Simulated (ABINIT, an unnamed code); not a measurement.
# Converging GW for NaHO (P4/nmm) in ABINIT

Wanted: a converged G0W0 gap of NaHO (P4/nmm), or an estimate of the limit.

Program: ABINIT 10.8.3. Level of theory: LDA and many-body steps on it, plane waves. Results are calculated unless marked as measured.

## 1. Set-up

The structure is tetragonal, space group P4/nmm (No. 129). Conventional cell: a = 4.410 Å, b = 4.410 Å, c = 3.215 Å, α = 90.00°, β = 90.00°, γ = 90.00°. Nearest to Na lie 4 O at 2.33 Å. Nearest to H lie 1 O at 0.97 Å. O has 2 H at 0.97 to 2.25 Å and 4 Na at 2.33 Å nearest. Farther neighbours and most contacts between anions are not listed.

The cell and positions are those that the Materials Project relaxed with its own functionals (PBE, PBE+U or r2SCAN), kept fixed.

## 2. Empty states on the mesh, 2×2×4 mesh, 127 bands

This step: ABINIT 10.8.3; DFT, LDA, plane waves, norm-conserving pseudopotentials.

The sums over transitions need many empty states on a uniform mesh; this step solves for them.

Input file run.abi:

```
acell 3*1.0 Angstrom
rprim 
  4.410346716200 0.000000000000 0.000000000000
  0.000000000000 4.410346716200 0.000000000000
  0.000000000000 0.000000000000 3.215392708200
ntypat 3
znucl 11 1 8
natom 6
typat 1 1 2 2 3 3
xred 
  0.000000000000 0.000000000000 0.000000000000
  0.500000000000 0.500000000000 0.000000000000
  0.000000000000 0.500000000000 0.535675870000
  0.500000000000 0.000000000000 0.464324130000
  0.000000000000 0.500000000000 0.235235840000
  0.500000000000 0.000000000000 0.764764160000
pp_dirpath "pseudos"
pseudos "Na.upf, H.upf, O.upf"
ecut 38
ngkpt 2 2 4
nshiftk 1
shiftk 0 0 0
kptopt 1
chksymbreak 0
iscf -2
irdden 1
istwfk *1
nband 127
nbdbuf 10
tolwfr 1e-09
nstep 60
prtvol 0
indata_prefix "in"
outdata_prefix "out"
tmpdata_prefix "tmp"
```

Command:

```sh
$ OMP_NUM_THREADS=1 mpirun -n 4 abinit run.abi > log
```

Numbers of over 12 decimals in the logs are rounded to 6 here.

The program printed:

```text
.Version 10.8.3 of ABINIT. v10.8.2 released Aug 2026.

 Symmetries : space group P4/n m m (#129); Bravais tP (primitive tetrag.)
[... echo of the input left out ...]
== DATASET  1 ==================================================================
-   mpi_nproc: 4, omp_nthreads: 1 (-1 if OMP is not activated)

--- !DatasetInfo
iteration_state: {dtset: 1, }
dimensions: {natom: 6, nkpt: 9, mband: 127, nsppol: 1, nspinor: 1, nspden: 1, mpw: 4789, }
cutoff_energies: {ecut:  38.0, pawecutdg:  -1.0, }
[...]
2.56659    2.57828    2.58686    2.62663    2.63866    2.65135    2.65135    2.65318
   2.65318    2.65368    2.66061    2.68142    2.68542    2.70380    2.70380    2.85482
   2.85862    2.85862    2.86329    2.90887    2.93392    2.94176    2.97059
 prteigrs : prtvol=0 or 1, do not print more k-points.

== END DATASET(S) ==============================================================
================================================================================

 -outvars: echo values of variables after computation  --------
            nband         127
             nkpt           9
          spgroup         129
 [... the other variables as echoed above ...]

 Calculation completed.
```

Run time: 41 s. Hardware: 4 MPI ranks of Arm Neoverse V2, shared host; peak memory 0.4 GiB; 2.7 min of CPU time.

This step gave:

| Property | Result |
| --- | --- |
| gap | 3.194 eV |
| k of the valence top | 0.5, 0.5, 0 |
| k of the conduction bottom | 0, 0, 0 |
| least direct gap | 3.241 eV |
| k points computed | 9 |
| lowest point of the top converged band, above the valence top | 73.4424 eV |

On this mesh the gap is 3.194 eV.

The density comes from a self-consistent run that is not shown.

## 3. Screening, 2×2×4 mesh, 28 bands, screening to 62.6 eV

The RPA dielectric matrix is built and inverted for each q.

This step: RPA screening on LDA, plane waves, norm-conserving pseudopotentials.

run.abi: that of step 2 with these lines changed.

```diff
@@ -24,10 +24,11 @@
 chksymbreak 0
-iscf -2
-irdden 1
 istwfk *1
-nband 127
-nbdbuf 10
-tolwfr 1e-09
-nstep 60
-prtvol 0
+occopt 1
+irdwfk 1
+optdriver 3
+nband 28
+ecuteps 2.3
+inclvkb 2
+awtr 1
+symchi 1
 indata_prefix "in"
```

The program printed:

```text
.Version 10.8.3 of ABINIT. v10.8.2 released Aug 2026.

 Symmetries : space group P4/n m m (#129); Bravais tP (primitive tetrag.)
[... echo of the input left out ...]
== DATASET  1 ==================================================================
-   mpi_nproc: 4, omp_nthreads: 1 (-1 if OMP is not activated)

--- !DatasetInfo
iteration_state: {dtset: 1, }
dimensions: {natom: 6, nkpt: 9, mband: 28, nsppol: 1, nspinor: 1, nspden: 1, mpw: 4789, }
cutoff_energies: {ecut:  38.0, pawecutdg:  -1.0, }
electrons: {nelect:   3.20000000E+01, charge:   0.00000000E+00, occopt:   1.00000000E+00, tsmear:   1.00000000E-02, }

 SCREENING: Calculation of the susceptibility and dielectric matrices

 Based on a program developped by R.W. Godby, V. Olevano, G. Onida, and L. Reining.
 Incorporated in ABINIT by V. Olevano, G.-M. Rignanese, and M. Torrent.
.Using double precision arithmetic ; gwpc =  8

[... cell and pseudopotentials left out ...]
--------------------------------------------------------------------------------

 ==== K-mesh for the wavefunctions ====
 Number of points in the irreducible wedge :     9
[... list of points left out ...]
 Together with 16 symmetry operations and time-reversal symmetry
 yields    16 points in the full Brillouin Zone.

 ==== Q-mesh for the screening function ====
 Number of points in the irreducible wedge :     9
[... list of points left out ...]
 Together with 16 symmetry operations and time-reversal symmetry
 yields    16 points in the full Brillouin Zone.

 setmesh: FFT mesh size selected  =    30x   30x   24
          total number of points  =        21600

 vcoul_init : cutoff-mode = AUXILIARY_FUNCTION
 q-points for optical limit:   1
     1)      0.000010    0.000020    0.000030

- screening: taking advantage of time-reversal symmetry
- Maximum band index for partially occupied states nbvw = 16
- Remaining bands to be divided among processors   nbcw = 12
- Number of bands treated by each node ~3

 Number of electrons calculated from density =   32.0000; Expected =   32.0000
 average of density, n =  0.075818
 r_s =    1.4657
 omega_plasma =   26.5609 [eV]

 calculating chi0 at frequencies [eV] :
  1    0.000000E+00    0.000000E+00
  2    0.000000E+00    2.656089E+01

--------------------------------------------------------------------------------
  q-point number  1        q = ( 0.000000, 0.000000, 0.000000) [r.l.u.]
--------------------------------------------------------------------------------
[... chi0 elements left out ...]
 For q-point:  0.000010 0.000020 0.000030
  dielectric constant =   2.2838
  dielectric constant without local fields =   2.4308

  Average fulfillment of the sum rule on Im[epsilon] for q-point    1 :     10.93  [%]
[... wings left out ...]
  q-point number  2        q = ( 0.500000, 0.000000, 0.000000) [r.l.u.]
--------------------------------------------------------------------------------
[... chi0 elements left out ...]
  Average fulfillment of the sum rule on Im[epsilon] for q-point    2 :     17.29  [%]

 [... 7 further q-points ...]
```

It took 4 s on 4 MPI ranks; peak memory 0.72 GiB; 16 s of CPU time.

This step gave:

```yaml
eps_infinity_with_local_fields_on_this_mesh_along_the_program_s_q_direction: 2.284
the_same_without_local_fields: 2.431
plasma_frequency: 26.56 eV
plane_waves_in_the_screening_matrix: 69
```

Local fields lower ε∞ by 6 %. On a Γ-centred mesh this coarse the value itself is usually too large, while a short band sum pulls it down.

## 4. 28 bands, 62.6 eV

The self-energy is evaluated for the states that the input lists, and the levels follow from it, in one-shot runs by the linearised quasiparticle equation.

This step: G0W0 on LDA, plane waves, norm-conserving pseudopotentials.

run.abi: that of step 3 with these lines changed.

```diff
@@ -27,8 +27,17 @@
 irdwfk 1
-optdriver 3
+optdriver 4
 nband 28
+gwcalctyp 0
+ecutsigx 38
+symsigma 1
+nkptgw 2
+kptgw 
+  0.5000000000 0.5000000000 0.0000000000
+  0.0000000000 0.0000000000 0.0000000000
+bdgw 
+  15 18
+  15 18
 ecuteps 2.3
-inclvkb 2
-awtr 1
-symchi 1
+irdscr 1
+ppmodel 1
 indata_prefix "in"
```

The program printed:

```text
.Version 10.8.3 of ABINIT. v10.8.2 released Aug 2026.

 Symmetries : space group P4/n m m (#129); Bravais tP (primitive tetrag.)
[... echo of the input left out ...]
== DATASET  1 ==================================================================
-   mpi_nproc: 4, omp_nthreads: 1 (-1 if OMP is not activated)

--- !DatasetInfo
iteration_state: {dtset: 1, }
dimensions: {natom: 6, nkpt: 9, mband: 28, nsppol: 1, nspinor: 1, nspden: 1, mpw: 4789, }
cutoff_energies: {ecut:  38.0, pawecutdg:  -1.0, }
electrons: {nelect:   3.20000000E+01, charge:   0.00000000E+00, occopt:   1.00000000E+00, tsmear:   1.00000000E-02, }

 SIGMA: Calculation of the GW corrections

 Based on a program developped by R.W. Godby, V. Olevano, G. Onida, and L. Reining.
 Incorporated in ABINIT by V. Olevano, G.-M. Rignanese, and M. Torrent.
.Using double precision arithmetic ; gwpc =  8

[... cell and pseudopotentials left out ...]
--------------------------------------------------------------------------------

 ==== K-mesh for the wavefunctions ====
 Number of points in the irreducible wedge :     9
[... list of points left out ...]
 Together with 16 symmetry operations and time-reversal symmetry
 yields    16 points in the full Brillouin Zone.

 ==== Q-mesh for screening function ====
 Number of points in the irreducible wedge :     9
[... list of points left out ...]
 Together with 16 symmetry operations and time-reversal symmetry
 yields    16 points in the full Brillouin Zone.

 vcoul_init : cutoff-mode = AUXILIARY_FUNCTION
 q-points for optical limit:   1
     1)      0.000010    0.000020    0.000030
 setmesh: FFT mesh size selected  =    48x   48x   36
          total number of points  =        82944

 Number of electrons calculated from density =   32.0000; Expected =   32.0000
 average of density, n =  0.075818
 r_s =    1.4657
 omega_plasma =   26.5609 [eV]

 === KS Band Gaps ===
  >>>> For spin  1
   Minimum direct gap =   3.2410 [eV], located at k-point      :   0.0000  0.0000  0.0000
   Fundamental gap    =   3.1944 [eV], Top of valence bands at :   0.5000  0.5000  0.0000
                                       Bottom of conduction at :   0.0000  0.0000  0.0000
 SIGMA fundamental parameters:
 PLASMON POLE MODEL  1
 number of plane-waves for SigmaX                 4789
 number of plane-waves for SigmaC and W             69
 number of plane-waves for wavefunctions          4789
 number of bands                                    28
 number of independent spin polarizations            1
 number of spinorial components                      1
 number of k-points in IBZ                           9
 number of q-points in IBZ                           9
 number of symmetry operations                      16
 number of k-points in BZ                           16
 number of q-points in BZ                           16
 number of frequencies for dSigma/dE                 9
 frequency step for dSigma/dE [eV]                0.25
 number of omega for Sigma on real axis              0
 max omega for Sigma on real axis  [eV]           0.00
 zcut for avoiding poles [eV]                     0.10

 EPSILON^-1 parameters (SCR file):
 dimension of the eps^-1 matrix on file             69
 dimension of the eps^-1 matrix used                69
 number of plane-waves for wavefunctions          4789
 number of bands                                    28
 number of q-points in IBZ                           9
 number of frequencies                               2
 number of real frequencies                          1
 number of imag frequencies                          1

 matrix elements of self-energy operator (all in [eV])

 Perturbative Calculation

--- !SelfEnergy_ee
iteration_state: {dtset: 1, }
kpoint     : [   0.500,    0.500,    0.000, ]
spin       : 1
KS_gap     :    6.001
QP_gap     :    9.698
Delta_QP_KS:    3.697
data: !SigmaeeData |
     Band     E0 <VxcDFT>   SigX SigC(E0)      Z dSigC/dE  Sig(E)    E-E0       E
       15  -0.607 -18.975 -24.863   4.358   0.790  -0.266 -20.183  -1.208  -1.816
       16  -0.607 -18.975 -24.863   4.358   0.790  -0.266 -20.183  -1.208  -1.816
       17   5.394 -10.520  -5.329  -2.315   0.866  -0.155  -8.031   2.489   7.882
       18   5.394 -10.520  -5.329  -2.315   0.866  -0.155  -8.031   2.489   7.882

--- !SelfEnergy_ee
iteration_state: {dtset: 1, }
kpoint     : [   0.000,    0.000,    0.000, ]
spin       : 1
KS_gap     :    3.241
QP_gap     :    6.636
Delta_QP_KS:    3.395
data: !SigmaeeData |
     Band     E0 <VxcDFT>   SigX SigC(E0)      Z dSigC/dE  Sig(E)    E-E0       E
       15  -0.654 -18.927 -24.845   4.342   0.790  -0.266 -20.171  -1.245  -1.898
       16  -0.654 -18.927 -24.845   4.342   0.790  -0.266 -20.171  -1.245  -1.898
       17   2.587 -10.080  -5.449  -2.163   0.871  -0.148  -7.930   2.150   4.737
       18   6.670 -10.454  -4.999  -2.328   0.863  -0.158  -7.755   2.700   9.369

== END DATASET(S) ==============================================================
================================================================================

 -outvars: echo values of variables after computation  --------
           etotal      0.0000000000E+00
            nband          28
             nkpt           9
          spgroup         129
 [... the other variables as echoed above ...]

 Calculation completed.
```

Wall time 2.5 s (4 MPI ranks); peak memory 0.16 GiB.

This step gave:

```yaml
g0w0_gap_on_the_points_computed: 6.553 eV
starting_gap_on_the_mesh: 3.194 eV
k_of_the_valence_top: 0.5, 0.5, 0
k_of_the_conduction_bottom: 0, 0, 0
z_at_the_valence_top: 0.79
z_at_the_conduction_bottom: 0.871
least_direct_g0w0_gap_on_the_computed_points: 6.635 eV
```

The gap on the mesh goes from 3.19 eV to 6.55 eV, a correction of +3.36 eV.

## 5. Screening, 2×2×4 mesh, 57 bands, screening to 114.3 eV

This step: RPA screening on LDA, plane waves, norm-conserving pseudopotentials.

run.abi: that of step 4 with these lines changed.

```diff
@@ -27,17 +27,8 @@
 irdwfk 1
-optdriver 4
-nband 28
-gwcalctyp 0
-ecutsigx 38
-symsigma 1
-nkptgw 2
-kptgw 
-  0.5000000000 0.5000000000 0.0000000000
-  0.0000000000 0.0000000000 0.0000000000
-bdgw 
-  15 18
-  15 18
-ecuteps 2.3
-irdscr 1
-ppmodel 1
+optdriver 3
+nband 57
+ecuteps 4.2
+inclvkb 2
+awtr 1
+symchi 1
 indata_prefix "in"
```

The program printed:

```text
.Version 10.8.3 of ABINIT. v10.8.2 released Aug 2026.

 Symmetries : space group P4/n m m (#129); Bravais tP (primitive tetrag.)
[... echo of the input left out ...]
== DATASET  1 ==================================================================
-   mpi_nproc: 4, omp_nthreads: 1 (-1 if OMP is not activated)

--- !DatasetInfo
iteration_state: {dtset: 1, }
dimensions: {natom: 6, nkpt: 9, mband: 57, nsppol: 1, nspinor: 1, nspden: 1, mpw: 4789, }
cutoff_energies: {ecut:  38.0, pawecutdg:  -1.0, }
electrons: {nelect:   3.20000000E+01, charge:   0.00000000E+00, occopt:   1.00000000E+00, tsmear:   1.00000000E-02, }

 SCREENING: Calculation of the susceptibility and dielectric matrices

 Based on a program developped by R.W. Godby, V. Olevano, G. Onida, and L. Reining.
 Incorporated in ABINIT by V. Olevano, G.-M. Rignanese, and M. Torrent.
.Using double precision arithmetic ; gwpc =  8

[... cell and pseudopotentials left out ...]
--------------------------------------------------------------------------------

 ==== K-mesh for the wavefunctions ====
 Number of points in the irreducible wedge :     9
[... list of points left out ...]
 Together with 16 symmetry operations and time-reversal symmetry
 yields    16 points in the full Brillouin Zone.

 ==== Q-mesh for the screening function ====
 Number of points in the irreducible wedge :     9
[... list of points left out ...]
 Together with 16 symmetry operations and time-reversal symmetry
 yields    16 points in the full Brillouin Zone.

 setmesh: FFT mesh size selected  =    32x   32x   24
          total number of points  =        24576

 vcoul_init : cutoff-mode = AUXILIARY_FUNCTION
 q-points for optical limit:   1
     1)      0.000010    0.000020    0.000030

- screening: taking advantage of time-reversal symmetry
- Maximum band index for partially occupied states nbvw = 16
- Remaining bands to be divided among processors   nbcw = 41
- Number of bands treated by each node ~10

 Number of electrons calculated from density =   32.0000; Expected =   32.0000
 average of density, n =  0.075818
 r_s =    1.4657
 omega_plasma =   26.5609 [eV]

 calculating chi0 at frequencies [eV] :
  1    0.000000E+00    0.000000E+00
  2    0.000000E+00    2.656089E+01

--------------------------------------------------------------------------------
  q-point number  1        q = ( 0.000000, 0.000000, 0.000000) [r.l.u.]
--------------------------------------------------------------------------------
[... chi0 elements left out ...]
 For q-point:  0.000010 0.000020 0.000030
  dielectric constant =   2.3442
  dielectric constant without local fields =   2.5606

  Average fulfillment of the sum rule on Im[epsilon] for q-point    1 :     30.87  [%]
[... wings left out ...]
  q-point number  2        q = ( 0.500000, 0.000000, 0.000000) [r.l.u.]
--------------------------------------------------------------------------------
[... chi0 elements left out ...]
  Average fulfillment of the sum rule on Im[epsilon] for q-point    2 :     38.83  [%]

 [... 7 further q-points ...]
```

It took 12 s on 4 MPI ranks; peak memory 0.9 GiB; 46 s of CPU time.

This step gave:

```yaml
eps_infinity_with_local_fields_on_this_mesh_along_the_program_s_q_direction: 2.344
the_same_without_local_fields: 2.561
plasma_frequency: 26.56 eV
plane_waves_in_the_screening_matrix: 161
```

[end of part 1 of 2]

[Paths, hosts, dates, memory and timing lines, banners, echoed tables and standing remarks are left out of the program output.]

[Logs are printed without paths, hosts, clocks, repeated set-up lines and the standing remarks that a program may print on its own settings, such as how far it seeks lower states.]

[Runs of the session that timed out or met a known fault of the program may be left out.]

[Hosts, paths, dates, database ids (printed as entryN), source tags and the programs' standing remarks are cut or masked in the printed files.]

[G0W0 gaps are taken among the corrected bands and points alone; a level outside them can change the order at an edge.]

[Where the unnamed code stands beside ABINIT at settings called matched, ABINIT's density can come from a denser mesh and the files from another edition; pairs whose starting gaps differed by over 0.03 eV were left out, so agreement reads better than it is.]
